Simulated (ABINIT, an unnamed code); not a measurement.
## Cs (Im-3m): electron-phonon coupling

Aim: phonons of metallic Cs (Im-3m) and how strongly they couple to the electrons.

Main program and level: ABINIT 10.8.3; DFT PBE, scalar-relativistic, plane waves, PseudoDojo norm-conserving pseudopotentials.

## 1. The structure

It takes space group Im-3m (No. 229, cubic). The conventional cell has a = 6.067 Å, b = 6.067 Å, c = 6.067 Å, α = 90.00°, β = 90.00°, γ = 90.00°.

## 2. A first look

A first run with smearing and empty bands tells whether the crystal has a gap, which decides between fixed occupations and smearing later on.

probe.abi reads:

```
# ground state
tolvrs 1.0d-08
prtden 1
prtwf 1

# basis, mesh and filling
ecut 19.0
ngkpt 4 4 4
nshiftk 1
shiftk 0.0 0.0 0.0
istwfk *1
occopt 7
tsmear 0.005
nband 10
nstep 100
diemac 9.0
prtebands 0
prtgsr 0

# cell and atoms
acell 3*1.0 Angstrom
rprim 
    -3.0335 3.0335 3.0335
    3.0335 -3.0335 3.0335
    3.0335 3.0335 -3.0335
ntypat 1
znucl 55
natom 1
typat 1
xred 
    0.0 0.0 0.0
pp_dirpath "./pseudo"
pseudos "Cs.upf"
```

Launch:

```
OMP_NUM_THREADS=1 mpirun -n 4 abinit probe.abi > probe.log
```

Numbers of over 12 decimals in the logs are rounded to 6 here.

probe.abo, the main output file:

```text
[banners, grids, parts of the stress and lines that vanish by symmetry left out]
- input  file    -> probe.abi
- output file    -> probe.abo
- root for input  files -> probei
[...]
Symmetries : space group Im -3 m (#229); Bravais cI (body-center cubic)
[...]
mpw =        3043          nfft =       64000          nkpt =           8
[...]
== DATASET  1 ==================================================================
[...]
cutoff_energies: {ecut:  19.0, pawecutdg:  -1.0, }
[...]
ETOT  1  -23.369817931801    -2.337E+01 1.600E-02 9.019E-01
 ETOT  2  -23.375240045471    -5.422E-03 1.698E-04 1.042E-01
 ETOT  3  -23.375249258275    -9.213E-06 5.583E-05 7.004E-03
 ETOT  4  -23.375249549245    -2.910E-07 6.398E-05 1.118E-03
 ETOT  5  -23.375249598172    -4.893E-08 3.673E-05 4.517E-05
 ETOT  6  -23.375249602954    -4.782E-09 3.694E-05 3.843E-07
 ETOT  7  -23.375249602982    -2.811E-11 2.057E-05 3.259E-08
 ETOT  8  -23.375249602984    -2.551E-12 1.961E-05 6.036E-10
 At SCF step    8       vres2   =  6.04E-10 < tolvrs=  1.00E-08 =>converged.
[...]
sigma(1 1)= -3.88524741E-06  sigma(3 2)=  0.00000000E+00
  sigma(2 2)= -3.88524741E-06  sigma(3 1)=  0.00000000E+00
  sigma(3 3)= -3.88524741E-06  sigma(2 1)=  0.00000000E+00
[...]
convergence: {deltae: -2.551E-12, res2:  6.036E-10, residm:  1.961E-05, diffor: null, }
etotal    :  -2.33752496E+01
[...]
sigma(1 1)= -3.88524741E-06  sigma(3 2)=  0.00000000E+00
  sigma(2 2)= -3.88524741E-06  sigma(3 1)=  0.00000000E+00
  sigma(3 3)= -3.88524741E-06  sigma(2 1)=  0.00000000E+00
[...]
- sigma(1 1)= -1.14307925E-01  sigma(3 2)=  0.00000000E+00
- sigma(2 2)= -1.14307925E-01  sigma(3 1)=  0.00000000E+00
- sigma(3 3)= -1.14307925E-01  sigma(2 1)=  0.00000000E+00
[...]
fcart     -0.0000000000E+00 -0.0000000000E+00 -0.0000000000E+00
           strten     -3.8852474108E-06 -3.8852474108E-06 -3.8852474108E-06
================================================================================

[key lines of the parts left out:]
pressure_GPa:   1.1431E-01
```

Wall time 3.4 s (4 MPI ranks of Arm Neoverse V2, shared host); 13 s of CPU time.

Read from the output:

```yaml
volume_per_atom: 111.7 Å³
pressure: 0.1143 GPa
gap_on_the_k_mesh: 0 eV
```

No gap opens on this mesh, so smearing is kept; the printed pressure holds the stress of the finite basis too.

## 3. Relaxation

The harmonic expansion needs vanishing forces, and a free crystal bears no stress, so cell and atoms are brought to rest. Stress is more sensitive to the basis than forces are: the last 3 Ha under the cutoff are smoothed with ecutsm, and the cutoff is raised above that of the later runs.

relax.abi reads:

```
# relaxation
ionmov 2
optcell 2
dilatmx 1.08
ntime 40
tolmxf 1.0d-05
tolvrs 1.0d-14
prtwf 0
prtden 0
chksymtnons 0

# basis, mesh and filling
ecut 25.0
ecutsm 3.0
ngkpt 6 6 6
nshiftk 1
shiftk 0.0 0.0 0.0
istwfk *1
occopt 7
tsmear 0.01
nband 10
nstep 100
diemac 1000000.0
prtebands 0
prtgsr 0

# cell and atoms
acell 3*1.0 Angstrom
rprim 
    -3.0335 3.0335 3.0335
    3.0335 -3.0335 3.0335
    3.0335 3.0335 -3.0335
ntypat 1
znucl 55
natom 1
typat 1
xred 
    0.0 0.0 0.0
pp_dirpath "./pseudo"
pseudos "Cs.upf"
```

Launch:

```
OMP_NUM_THREADS=1 mpirun -n 4 abinit relax.abi > relax.log
```

relax.abo, the main output file:

```text
[banners, grids, parts of the stress and lines that vanish by symmetry left out]
- input  file    -> relax.abi
- output file    -> relax.abo
- root for input  files -> relaxi
[...]
Symmetries : space group Im -3 m (#229); Bravais cI (body-center cubic)
[...]
mpw =        5721          nfft =      125000          nkpt =          16
[...]
== DATASET  1 ==================================================================
[...]
cutoff_energies: {ecut:  25.0, pawecutdg:  -1.0, }
[...]
ETOT  1  -23.373166403487    -2.337E+01 1.750E-02 1.438E+00
 ETOT  2  -23.377257765611    -4.091E-03 5.499E-04 1.004E-01
 ETOT  3  -23.377260655726    -2.890E-06 1.682E-04 7.726E-03
 ETOT  4  -23.377260840285    -1.846E-07 1.108E-04 2.192E-03
 ETOT  5  -23.377260893867    -5.358E-08 3.378E-05 1.076E-04
[...]
At SCF step   11       vres2   =  7.15E-15 < tolvrs=  1.00E-14 =>converged.
[...]
sigma(1 1)= -3.35430333E-06  sigma(3 2)=  0.00000000E+00
  sigma(2 2)= -3.35430333E-06  sigma(3 1)=  0.00000000E+00
  sigma(3 3)= -3.35430333E-06  sigma(2 1)=  0.00000000E+00
[...]
convergence: {deltae:  3.340E-13, res2:  7.150E-15, residm:  4.309E-05, diffor: null, }
etotal    :  -2.33772609E+01
[...]
ETOT  1  -23.377261556128    -2.338E+01 4.212E-05 1.841E-03
[...]
At SCF step    9       vres2   =  1.71E-15 < tolvrs=  1.00E-14 =>converged.
[...]
sigma(1 1)= -3.33114155E-06  sigma(3 2)=  0.00000000E+00
  sigma(2 2)= -3.33114155E-06  sigma(3 1)=  0.00000000E+00
  sigma(3 3)= -3.33114155E-06  sigma(2 1)=  0.00000000E+00
[...]
convergence: {deltae: -1.371E-12, res2:  1.705E-15, residm:  1.306E-05, diffor: null, }
etotal    :  -2.33772617E+01
[...]
ETOT  1  -23.374828065927    -2.337E+01 1.604E-02 4.336E+01
[...]
At SCF step   12       vres2   =  1.43E-15 < tolvrs=  1.00E-14 =>converged.
[...]
sigma(1 1)= -1.26720645E-07  sigma(3 2)=  0.00000000E+00
  sigma(2 2)= -1.26720645E-07  sigma(3 1)=  0.00000000E+00
  sigma(3 3)= -1.26720645E-07  sigma(2 1)=  0.00000000E+00
[...]
convergence: {deltae:  5.613E-13, res2:  1.425E-15, residm:  2.697E-06, diffor: null, }
etotal    :  -2.33773199E+01
[...]
ETOT  1  -23.377315956925    -2.338E+01 2.940E-06 7.112E-02
[...]
ETOT  9  -23.377319968721     2.736E-13 4.385E-07 8.426E-14
 ETOT 10  -23.377319968719     2.146E-12 1.106E-06 6.603E-15
 At SCF step   10       vres2   =  6.60E-15 < tolvrs=  1.00E-14 =>converged.
[...]
sigma(1 1)= -5.32898170E-09  sigma(3 2)=  0.00000000E+00
  sigma(2 2)= -5.32898170E-09  sigma(3 1)=  0.00000000E+00
  sigma(3 3)= -5.32898170E-09  sigma(2 1)=  0.00000000E+00
[...]
convergence: {deltae:  2.146E-12, res2:  6.603E-15, residm:  1.106E-06, diffor: null, }
etotal    :  -2.33773200E+01
[...]
At Broyd/MD step   4, gradients are converged :
[...]
sigma(1 1)= -5.32898170E-09  sigma(3 2)=  0.00000000E+00
  sigma(2 2)= -5.32898170E-09  sigma(3 1)=  0.00000000E+00
  sigma(3 3)= -5.32898170E-09  sigma(2 1)=  0.00000000E+00
[...]
- sigma(1 1)= -1.56784055E-04  sigma(3 2)=  0.00000000E+00
- sigma(2 2)= -1.56784055E-04  sigma(3 1)=  0.00000000E+00
- sigma(3 3)= -1.56784055E-04  sigma(2 1)=  0.00000000E+00
[...]
fcart     -0.0000000000E+00 -0.0000000000E+00 -0.0000000000E+00
           strten     -5.3289816992E-09 -5.3289816991E-09 -5.3289816989E-09
================================================================================

[key lines of the parts left out:]
pressure_GPa:   1.5678E-04
Total energy (etotal) [Ha]= -2.33773199687192E+01
```

Run time: 33 s. Hardware: 4 MPI ranks; 2.2 min of CPU time.

Step by step:

| step | energy less that of the first step (eV) | largest force (eV/Å) | volume (Å³) |
| --- | --- | --- | --- |
| 1 | 0.0000 | 0.0000 | 111.66 |
| 2 | 0.0000 | 0.0000 | 111.69 |
| 3 | -0.0016 | 0.0000 | 116.84 |
| 4 | -0.0016 | 0.0000 | 117.06 |

| conventional cell, symmetrised | before | after | change |
| --- | --- | --- | --- |
| a (Å) | 6.067 | 6.163 | +1.6 % |
| b (Å) | 6.067 | 6.163 | +1.6 % |
| c (Å) | 6.067 | 6.163 | +1.6 % |
| volume (Å³/atom) | 111.66 | 117.06 | +4.8 % |

Final coordinates:

```
Cs
1.0
    -3.08162    3.08162    3.08162
     3.08162   -3.08162    3.08162
     3.08162    3.08162   -3.08162
Cs
1
Cartesian
  0.0000 0.0000 0.0000
```

Numbers from this step:

```
volume per atom : 117.1 Å³
pressure        : 1.57e-4 GPa
```

The volume changes by +4.8 % in this run and stands +4.8 % from the first cell.

## 4. Self-consistent run for the response

First-order wavefunctions inherit every error of the ground state, hence the very tight tolvrs. Smearing stays on, as the first look found no gap above 0.3 eV.

gs.abi reads:

```
# ground state
tolvrs 1.0d-16
prtden 1
prtwf 1

# basis, mesh and filling
ecut 19.0
ngkpt 8 8 8
nshiftk 1
shiftk 0.0 0.0 0.0
istwfk *1
occopt 7
tsmear 0.01
nband 10
nstep 100
diemac 1000000.0
prtebands 0
prtgsr 0

# cell and atoms
acell 3*1.0 Angstrom
rprim 
    -3.081617079 3.081617079 3.081617079
    3.081617079 -3.081617079 3.081617079
    3.081617079 3.081617079 -3.081617079
ntypat 1
znucl 55
natom 1
typat 1
xred 
    0.0 0.0 0.0
pp_dirpath "./pseudo"
pseudos "Cs.upf"
```

Launch:

```
OMP_NUM_THREADS=1 mpirun -n 4 abinit gs.abi > gs.log
```

gs.abo, the main output file:

```text
[banners, grids, parts of the stress and lines that vanish by symmetry left out]
- input  file    -> gs.abi
- output file    -> gs.abo
- root for input  files -> gsi
[...]
Symmetries : space group Im -3 m (#229); Bravais cI (body-center cubic)
[...]
mpw =        3156          nfft =       64000          nkpt =          29
[...]
== DATASET  1 ==================================================================
[...]
cutoff_energies: {ecut:  19.0, pawecutdg:  -1.0, }
[...]
ETOT  1  -23.373639543355    -2.337E+01 1.728E-02 7.356E-01
 ETOT  2  -23.377368793046    -3.729E-03 2.679E-03 6.275E-02
 ETOT  3  -23.377371410441    -2.617E-06 3.325E-04 4.895E-03
 ETOT  4  -23.377371597446    -1.870E-07 1.017E-04 1.567E-03
 ETOT  5  -23.377371669904    -7.246E-08 6.536E-05 9.395E-05
[...]
ETOT 11  -23.377371677313     6.750E-13 5.424E-06 4.207E-15
 ETOT 12  -23.377371677314    -9.912E-13 1.052E-05 6.766E-17
 At SCF step   12       vres2   =  6.77E-17 < tolvrs=  1.00E-16 =>converged.
[...]
sigma(1 1)=  1.80721766E-07  sigma(3 2)=  0.00000000E+00
  sigma(2 2)=  1.80721766E-07  sigma(3 1)=  0.00000000E+00
  sigma(3 3)=  1.80721766E-07  sigma(2 1)=  0.00000000E+00
[...]
convergence: {deltae: -9.912E-13, res2:  6.766E-17, residm:  1.052E-05, diffor: null, }
etotal    :  -2.33773717E+01
[...]
sigma(1 1)=  1.80721766E-07  sigma(3 2)=  0.00000000E+00
  sigma(2 2)=  1.80721766E-07  sigma(3 1)=  0.00000000E+00
  sigma(3 3)=  1.80721766E-07  sigma(2 1)=  0.00000000E+00
[...]
- sigma(1 1)=  5.31701791E-03  sigma(3 2)=  0.00000000E+00
- sigma(2 2)=  5.31701791E-03  sigma(3 1)=  0.00000000E+00
- sigma(3 3)=  5.31701791E-03  sigma(2 1)=  0.00000000E+00
[...]
fcart     -0.0000000000E+00 -0.0000000000E+00 -0.0000000000E+00
           strten      1.8072176555E-07  1.8072176555E-07  1.8072176555E-07
================================================================================

[key lines of the parts left out:]
pressure_GPa:  -5.3170E-03
```

Elapsed: 10 s, on 4 MPI ranks.

This step gave:

- pressure: -0.005317 GPa

The cell stands at -0.0053 GPa, close enough for phonons.

(Continued in part 2 of 6.)

[Host names and launcher messages were left out of these logs when they were recorded.]

[Logs are printed without paths, hosts, clocks, repeated set-up lines and the standing remarks that a program may print on its own settings, such as how far it seeks lower states.]

[Hosts, paths, dates, database ids (printed as entryN), source tags and the programs' standing remarks are cut or masked in the printed files.]
